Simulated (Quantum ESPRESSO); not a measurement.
# Grüneisen parameters and expansion of MgI2 (P-3m1), part 4 of 9

Wanted: mode Grüneisen parameters of MgI2 and a free-energy fit over volumes.

Quantum ESPRESSO 7.5; DFT PBEsol, scalar-relativistic, plane waves, GBRV ultrasoft pseudopotentials.

So far. Step 3 (Relaxation): After the last step pw.x solved the final cell once more on a basis chosen for it, which moves the energy without moving the atoms. Step 4 (Ground state at this cell): On a basis chosen for the relaxed cell the pressure is 0 GPa, small enough for phonons.

The database entry behind the starting cell has ideal inner coordinates that were not refined, so it need not match the best structure at ambient conditions.

**5. Zone-centre response**

In a polar crystal the Born charges and ε∞ give the long-range dipole term that a finite supercell misses.

Input file ph.in:

```
phonons
&INPUTPH
  prefix = 'x'
  outdir = './tmp'
  fildyn = 'x.dyn'
  tr2_ph = 1.0d-18
  epsil  = .true.
/
0.000000000 0.000000000 0.000000000
```

Input file scf.in:

```
&CONTROL
  calculation = 'scf'
  prefix      = 'x'
  outdir      = './tmp'
  pseudo_dir  = './pseudo'
  tprnfor     = .true.
  tstress     = .true.
/
&SYSTEM
  ibrav       = 0
  nat         = 3
  ntyp        = 2
  ecutwfc     = 45.0
  ecutrho     = 270.0
  occupations = 'fixed'
  nbnd        = 14
/
&ELECTRONS
  conv_thr         = 1.0d-12
  mixing_beta      = 0.7
  electron_maxstep = 100
/
ATOMIC_SPECIES
 Mg     24.3050  Mg.upf
 I     126.9045  I.upf
CELL_PARAMETERS angstrom
     4.130192677    0.000000000    0.000000000
    -2.065096338    3.576851781    0.000000000
     0.000000000    0.000000000    7.009742258
ATOMIC_POSITIONS crystal
 Mg     0.000000000   0.000000000   0.000000000
 I      0.333333333   0.666666667   0.238045271
 I      0.666666667   0.333333333   0.761954729
K_POINTS automatic
 6 6 4 0 0 0
```

The run is started by

```bash
> OMP_NUM_THREADS=1 mpirun -n 8 ph.x -nk 8 -in ph.in > ph.out
```

What it wrote:

```text
[banner, memory and clock lines left out]
Program PHONON v.7.5

     ./tmp/x.save/

     IMPORTANT: XC functional enforced from input :
     Exchange-correlation= PBESOL
                           (   1   4  10   8   0   0   0)
     Any further DFT definition will be discarded
     Please, verify this is what you really want

     G-vector sticks info

     Check: negative core charge=   -0.000002
     Reading collected, re-writing distributed wavefunctions in ./tmp/

     Number and degeneracy of irreps per q-point
       N         xq(1)         xq(2)         xq(3)   N irreps
       1   0.000000000   0.000000000   0.000000000       6
        1   2   1   1   2   2

     Calculation of q =    0.0000000   0.0000000   0.0000000

     phonons

     bravais-lattice index     =            0
     lattice parameter (alat)  =       7.8049  a.u.
     unit-cell volume          =     698.8274 (a.u.)^3
     number of atoms/cell      =            3
     number of atomic types    =            2
     kinetic-energy cut-off    =      45.0000  Ry
     charge density cut-off    =     270.0000  Ry
     convergence threshold     =      1.0E-18
     beta                      =       0.7000
     number of iterations used =            4
     Exchange-correlation= PBESOL
                           (   1   4  10   8   0   0   0)

     celldm(1)=    7.80493  celldm(2)=    0.00000  celldm(3)=    0.00000
     celldm(4)=    0.00000  celldm(5)=    0.00000  celldm(6)=    0.00000

     crystal axes: (cart. coord. in units of alat)
               a(1) = (  1.0000  0.0000  0.0000 )
               a(2) = ( -0.5000  0.8660  0.0000 )
               a(3) = (  0.0000  0.0000  1.6972 )

     reciprocal axes: (cart. coord. in units 2 pi/alat)
               b(1) = (  1.0000  0.5774 -0.0000 )
               b(2) = (  0.0000  1.1547  0.0000 )
               b(3) = (  0.0000 -0.0000  0.5892 )

     Atoms inside the unit cell:

     Cartesian axes

     site n.  atom      mass           positions (alat units)
        1  Mg     24.3050   tau(    1) = (    0.00000    0.00000    0.00000  )
        2  I     126.9045   tau(    2) = (   -0.00000    0.57735    0.40401  )
        3  I     126.9045   tau(    3) = (    0.50000    0.28868    1.29319  )

     Computing dynamical matrix for
                    q = (   0.0000000   0.0000000   0.0000000 )

     13 Sym.Ops. (with q -> -q+G )

     G cutoff =  416.6222  (  52395 G-vectors)     FFT grid: ( 45, 45, 72)
     G cutoff =  277.7481  (  28545 G-vectors)  smooth grid: ( 36, 36, 60)
     number of k points=    24
                       cart. coord. in units 2pi/alat
        k(    1) = (   0.0000000   0.0000000   0.0000000), wk =   0.0138889
        k(    2) = (   0.0000000   0.0000000   0.1473019), wk =   0.0277778
        k(    3) = (   0.0000000   0.0000000  -0.2946037), wk =   0.0138889
        k(    4) = (   0.0000000   0.1924501   0.0000000), wk =   0.0833333
        k(    5) = (   0.0000000   0.1924501   0.1473019), wk =   0.0833333
        k(    6) = (   0.0000000   0.1924501  -0.2946037), wk =   0.0833333
        k(    7) = (   0.0000000   0.3849002   0.0000000), wk =   0.0833333
        k(    8) = (   0.0000000   0.3849002   0.1473019), wk =   0.0833333
        k(    9) = (   0.0000000   0.3849002  -0.2946037), wk =   0.0833333
        k(   10) = (   0.0000000  -0.5773503   0.0000000), wk =   0.0416667
        k(   11) = (   0.0000000  -0.5773503   0.1473019), wk =   0.0833333
        k(   12) = (   0.0000000  -0.5773503  -0.2946037), wk =   0.0416667
        k(   13) = (   0.1666667   0.2886751   0.0000000), wk =   0.0833333
        k(   14) = (   0.1666667   0.2886751   0.1473019), wk =   0.1666667
        k(   15) = (   0.1666667   0.2886751  -0.2946037), wk =   0.0833333
        k(   16) = (   0.1666667   0.4811252   0.0000000), wk =   0.1666667
        k(   17) = (   0.1666667   0.4811252   0.1473019), wk =   0.1666667
        k(   18) = (   0.1666667   0.4811252  -0.2946037), wk =   0.1666667
        k(   19) = (   0.3333333   0.5773503   0.0000000), wk =   0.0277778
        k(   20) = (   0.3333333   0.5773503   0.1473019), wk =   0.0555556
        k(   21) = (   0.3333333   0.5773503  -0.2946037), wk =   0.0277778
        k(   22) = (   0.0000000   0.1924501  -0.1473019), wk =   0.0833333
        k(   23) = (   0.0000000   0.3849002  -0.1473019), wk =   0.0833333
        k(   24) = (  -0.1666667   0.4811252  -0.1473019), wk =   0.1666667

     PseudoPot. # 1 for Mg read from file:
     ./pseudo/Mg.upf
     Pseudo is Ultrasoft, Zval = 10.0
     Using radial grid of  821 points,  7 beta functions with:
                l(1) =   0
                l(2) =   0
                l(3) =   0
                l(4) =   1
                l(5) =   1
                l(6) =   2
                l(7) =   2
     Q(r) pseudized with  8 coefficients,  rinner =    1.200   1.200   1.200
                                                       1.200   1.200

     PseudoPot. # 2 for I  read from file:
     ./pseudo/I.upf
     Pseudo is Ultrasoft + core correction, Zval =  7.0
     Using radial grid of  893 points,  6 beta functions with:
                l(1) =   0
                l(2) =   0
                l(3) =   1
                l(4) =   1
                l(5) =   2
                l(6) =   2
     Q(r) pseudized with  8 coefficients,  rinner =    1.500   1.500   1.500
                                                       1.500   1.500

     Mode symmetry, D_3d (-3m)  point group:

     Electric field:
     Dielectric constant
     Born effective charges as d Force / d E

     Atomic displacements:
     There are    6 irreducible representations

     Representation     1      1 modes -  To be done

     Representation     2      2 modes -  To be done

     Representation     3      1 modes -  To be done

     Representation     4      1 modes -  To be done

     Representation     5      2 modes -  To be done

     Representation     6      2 modes -  To be done

     Alpha used in Ewald sum =   2.6000

     Electric Fields Calculation

      thresh= 1.000E-02 alpha_mix =  0.700 |ddv_scf|^2 =  8.913E-07

      thresh= 9.441E-05 alpha_mix =  0.700 |ddv_scf|^2 =  3.121E-07

      thresh= 5.586E-05 alpha_mix =  0.700 |ddv_scf|^2 =  2.360E-09

      thresh= 4.858E-06 alpha_mix =  0.700 |ddv_scf|^2 =  2.282E-10

      thresh= 1.511E-06 alpha_mix =  0.700 |ddv_scf|^2 =  2.986E-12

      thresh= 1.728E-07 alpha_mix =  0.700 |ddv_scf|^2 =  1.710E-14

      thresh= 1.308E-08 alpha_mix =  0.700 |ddv_scf|^2 =  9.505E-16

      thresh= 3.083E-09 alpha_mix =  0.700 |ddv_scf|^2 =  3.750E-17

      thresh= 6.124E-10 alpha_mix =  0.700 |ddv_scf|^2 =  2.495E-18

      thresh= 1.580E-10 alpha_mix =  0.700 |ddv_scf|^2 =  1.253E-19

     End of electric fields calculation

          Dielectric constant in cartesian axis

          (       4.562837994      -0.000000000       0.000000000 )
          (      -0.000000000       4.562837994       0.000000000 )
          (       0.000000000      -0.000000000       3.842791890 )

          Effective charges (d Force / dE) in cartesian axis without acoustic sum rule applied (asr)

           atom    1  Mg    Mean Z*:        2.15116
      Ex  (        2.48038        0.00000        0.00000 )
      Ey  (        0.00000        2.48038       -0.00000 )
      Ez  (        0.00000        0.00000        1.49273 )
           atom    2  I     Mean Z*:       -1.09769
      Ex  (       -1.27055        0.00000        0.00000 )
      Ey  (        0.00000       -1.27055        0.00000 )
      Ez  (        0.00000       -0.00000       -0.75198 )
           atom    3  I     Mean Z*:       -1.09769
      Ex  (       -1.27055        0.00000        0.00000 )
      Ey  (        0.00000       -1.27055       -0.00000 )
      Ez  (        0.00000       -0.00000       -0.75198 )

          Effective charges Sum: Mean:       -0.04423
             -0.06072        0.00000        0.00000
              0.00000       -0.06072       -0.00000
              0.00000       -0.00000       -0.01123

          Effective charges (d Force / dE) in cartesian axis with asr applied:
           atom    1  Mg    Mean Z*:        2.16590
      E*x (        2.50062       -0.00000        0.00000 )
      E*y (       -0.00000        2.50062       -0.00000 )
      E*z (        0.00000        0.00000        1.49647 )
           atom    2  I     Mean Z*:       -1.08295
      E*x (       -1.25031        0.00000        0.00000 )
      E*y (        0.00000       -1.25031        0.00000 )
      E*z (       -0.00000       -0.00000       -0.74824 )
           atom    3  I     Mean Z*:       -1.08295
      E*x (       -1.25031        0.00000        0.00000 )
      E*y (        0.00000       -1.25031        0.00000 )
      E*z (       -0.00000       -0.00000       -0.74824 )

     Representation #   1 mode #   1

     Self-consistent Calculation

      thresh= 1.000E-02 alpha_mix =  0.700 |ddv_scf|^2 =  9.973E-06

      thresh= 3.158E-04 alpha_mix =  0.700 |ddv_scf|^2 =  1.716E-05

      thresh= 4.142E-04 alpha_mix =  0.700 |ddv_scf|^2 =  8.584E-09

      thresh= 9.265E-06 alpha_mix =  0.700 |ddv_scf|^2 =  3.624E-10

      thresh= 1.904E-06 alpha_mix =  0.700 |ddv_scf|^2 =  1.338E-11

      thresh= 3.658E-07 alpha_mix =  0.700 |ddv_scf|^2 =  1.372E-13

[...]
End of self-consistent calculation

     Convergence has been achieved

     Representation #   2 modes #   2   3

     Self-consistent Calculation

[...]
End of self-consistent calculation

     Convergence has been achieved

     Representation #   3 mode #   4

     Self-consistent Calculation

[...]
End of self-consistent calculation

     Convergence has been achieved

     Representation #   4 mode #   5

     Self-consistent Calculation

[...]
End of self-consistent calculation

     Convergence has been achieved

     Representation #   5 modes #   6   7

     Self-consistent Calculation

[...]
End of self-consistent calculation

     Convergence has been achieved

     Representation #   6 modes #   8   9

     Self-consistent Calculation

[...]
thresh= 9.609E-05 alpha_mix =  0.700 |ddv_scf|^2 =  1.298E-08

      thresh= 1.139E-05 alpha_mix =  0.700 |ddv_scf|^2 =  5.329E-10

      thresh= 2.308E-06 alpha_mix =  0.700 |ddv_scf|^2 =  2.845E-11

      thresh= 5.334E-07 alpha_mix =  0.700 |ddv_scf|^2 =  6.389E-13

      thresh= 7.993E-08 alpha_mix =  0.700 |ddv_scf|^2 =  5.105E-15

      thresh= 7.145E-09 alpha_mix =  0.700 |ddv_scf|^2 =  1.877E-17

      thresh= 4.333E-10 alpha_mix =  0.700 |ddv_scf|^2 =  1.177E-18

      thresh= 1.085E-10 alpha_mix =  0.700 |ddv_scf|^2 =  1.182E-20

     End of self-consistent calculation

     Convergence has been achieved

     Number of q in the star =    1
     List of q in the star:
          1   0.000000000   0.000000000   0.000000000

          Dielectric constant in cartesian axis

          (       4.562837994      -0.000000000       0.000000000 )
          (      -0.000000000       4.562837994       0.000000000 )
          (       0.000000000      -0.000000000       3.842791890 )

          Effective charges (d Force / dE) in cartesian axis without acoustic sum rule applied (asr)

           atom    1  Mg    Mean Z*:        2.15116
      Ex  (        2.48038        0.00000        0.00000 )
      Ey  (        0.00000        2.48038       -0.00000 )
      Ez  (        0.00000        0.00000        1.49273 )
           atom    2  I     Mean Z*:       -1.09769
      Ex  (       -1.27055        0.00000        0.00000 )
      Ey  (        0.00000       -1.27055        0.00000 )
      Ez  (        0.00000       -0.00000       -0.75198 )
           atom    3  I     Mean Z*:       -1.09769
      Ex  (       -1.27055        0.00000        0.00000 )
      Ey  (        0.00000       -1.27055       -0.00000 )
      Ez  (        0.00000       -0.00000       -0.75198 )

          Effective charges Sum: Mean:       -0.04423
             -0.06072        0.00000        0.00000
              0.00000       -0.06072       -0.00000
              0.00000       -0.00000       -0.01123

          Effective charges (d Force / dE) in cartesian axis with asr applied:
           atom    1  Mg    Mean Z*:        2.16590
      E*x (        2.50062       -0.00000        0.00000 )
      E*y (       -0.00000        2.50062       -0.00000 )
      E*z (        0.00000        0.00000        1.49647 )
           atom    2  I     Mean Z*:       -1.08295
      E*x (       -1.25031        0.00000        0.00000 )
      E*y (        0.00000       -1.25031        0.00000 )
      E*z (       -0.00000       -0.00000       -0.74824 )
           atom    3  I     Mean Z*:       -1.08295
      E*x (       -1.25031        0.00000        0.00000 )
      E*y (        0.00000       -1.25031        0.00000 )
      E*z (       -0.00000       -0.00000       -0.74824 )

     Diagonalizing the dynamical matrix

     q = (    0.000000000   0.000000000   0.000000000 )

 **************************************************************************
     freq (    1) =      -0.275430 [THz] =      -9.187347 [cm-1]
     freq (    2) =      -0.265519 [THz] =      -8.856750 [cm-1]
     freq (    3) =      -0.265519 [THz] =      -8.856750 [cm-1]
     freq (    4) =       1.921886 [THz] =      64.107221 [cm-1]
     freq (    5) =       1.921886 [THz] =      64.107221 [cm-1]
     freq (    6) =       3.146314 [THz] =     104.949724 [cm-1]
     freq (    7) =       5.250111 [THz] =     175.124853 [cm-1]
     freq (    8) =       5.250111 [THz] =     175.124853 [cm-1]
     freq (    9) =       7.953803 [THz] =     265.310319 [cm-1]
 **************************************************************************

     Mode symmetry, D_3d (-3m)  point group:

     freq (   1-   1) =         -9.2  [cm-1]   --> A_2u L_2'       I
     freq (   2-   3) =         -8.9  [cm-1]   --> E_u  L_3'       I
     freq (   4-   5) =         64.1  [cm-1]   --> E_g  L_3        R
     freq (   6-   6) =        104.9  [cm-1]   --> A_1g L_1        R
     freq (   7-   8) =        175.1  [cm-1]   --> E_u  L_3'       I
     freq (   9-   9) =        265.3  [cm-1]   --> A_2u L_2'       I
```

Wall time 3.7 min (8 MPI ranks of Arm Neoverse V1, shared host); 29 min of CPU time.

ε∞:

```
4.56 0.00 0.00
0.00 4.56 0.00
0.00 0.00 3.84
```

Born charge (rows field, columns displacement), before the sum rule (e), principal values of the symmetric part by kind of site:

```csv
atom,atoms with these values,low,middle,high,mean
Mg1,1,1.49,2.48,2.48,2.15
I2,2,-1.27,-1.27,-0.75,-1.10
```

In full for Mg1:

```
2.48 0.00 0.00
0.00 2.48 0.00
0.00 0.00 1.49
```

The Born charges sum to zero within 0.061 e; the rest is removed before use. Acoustic frequencies in this log differ from zero by the error of the sum rule, which ph.x does not impose. This version of ph.x has a suspected fault in its gradient-corrected response, so the tensors carry some doubt.

(Continued in part 5 of 9.)

[Logs are printed without paths, hosts, clocks, repeated set-up lines and the standing remarks that a program may print on its own settings, such as how far it seeks lower states.]

[Hosts, paths, dates, database ids (printed as entryN), source tags and the programs' standing remarks are cut or masked in the printed files.]

[A step with changed settings may run another functional than the one named; its input shows which.]

[Pressures of single members of a volume series are the stress at the run's cutoff; with an incomplete basis they can lie off −dE/dV of the same runs, and they are not shown converged.]
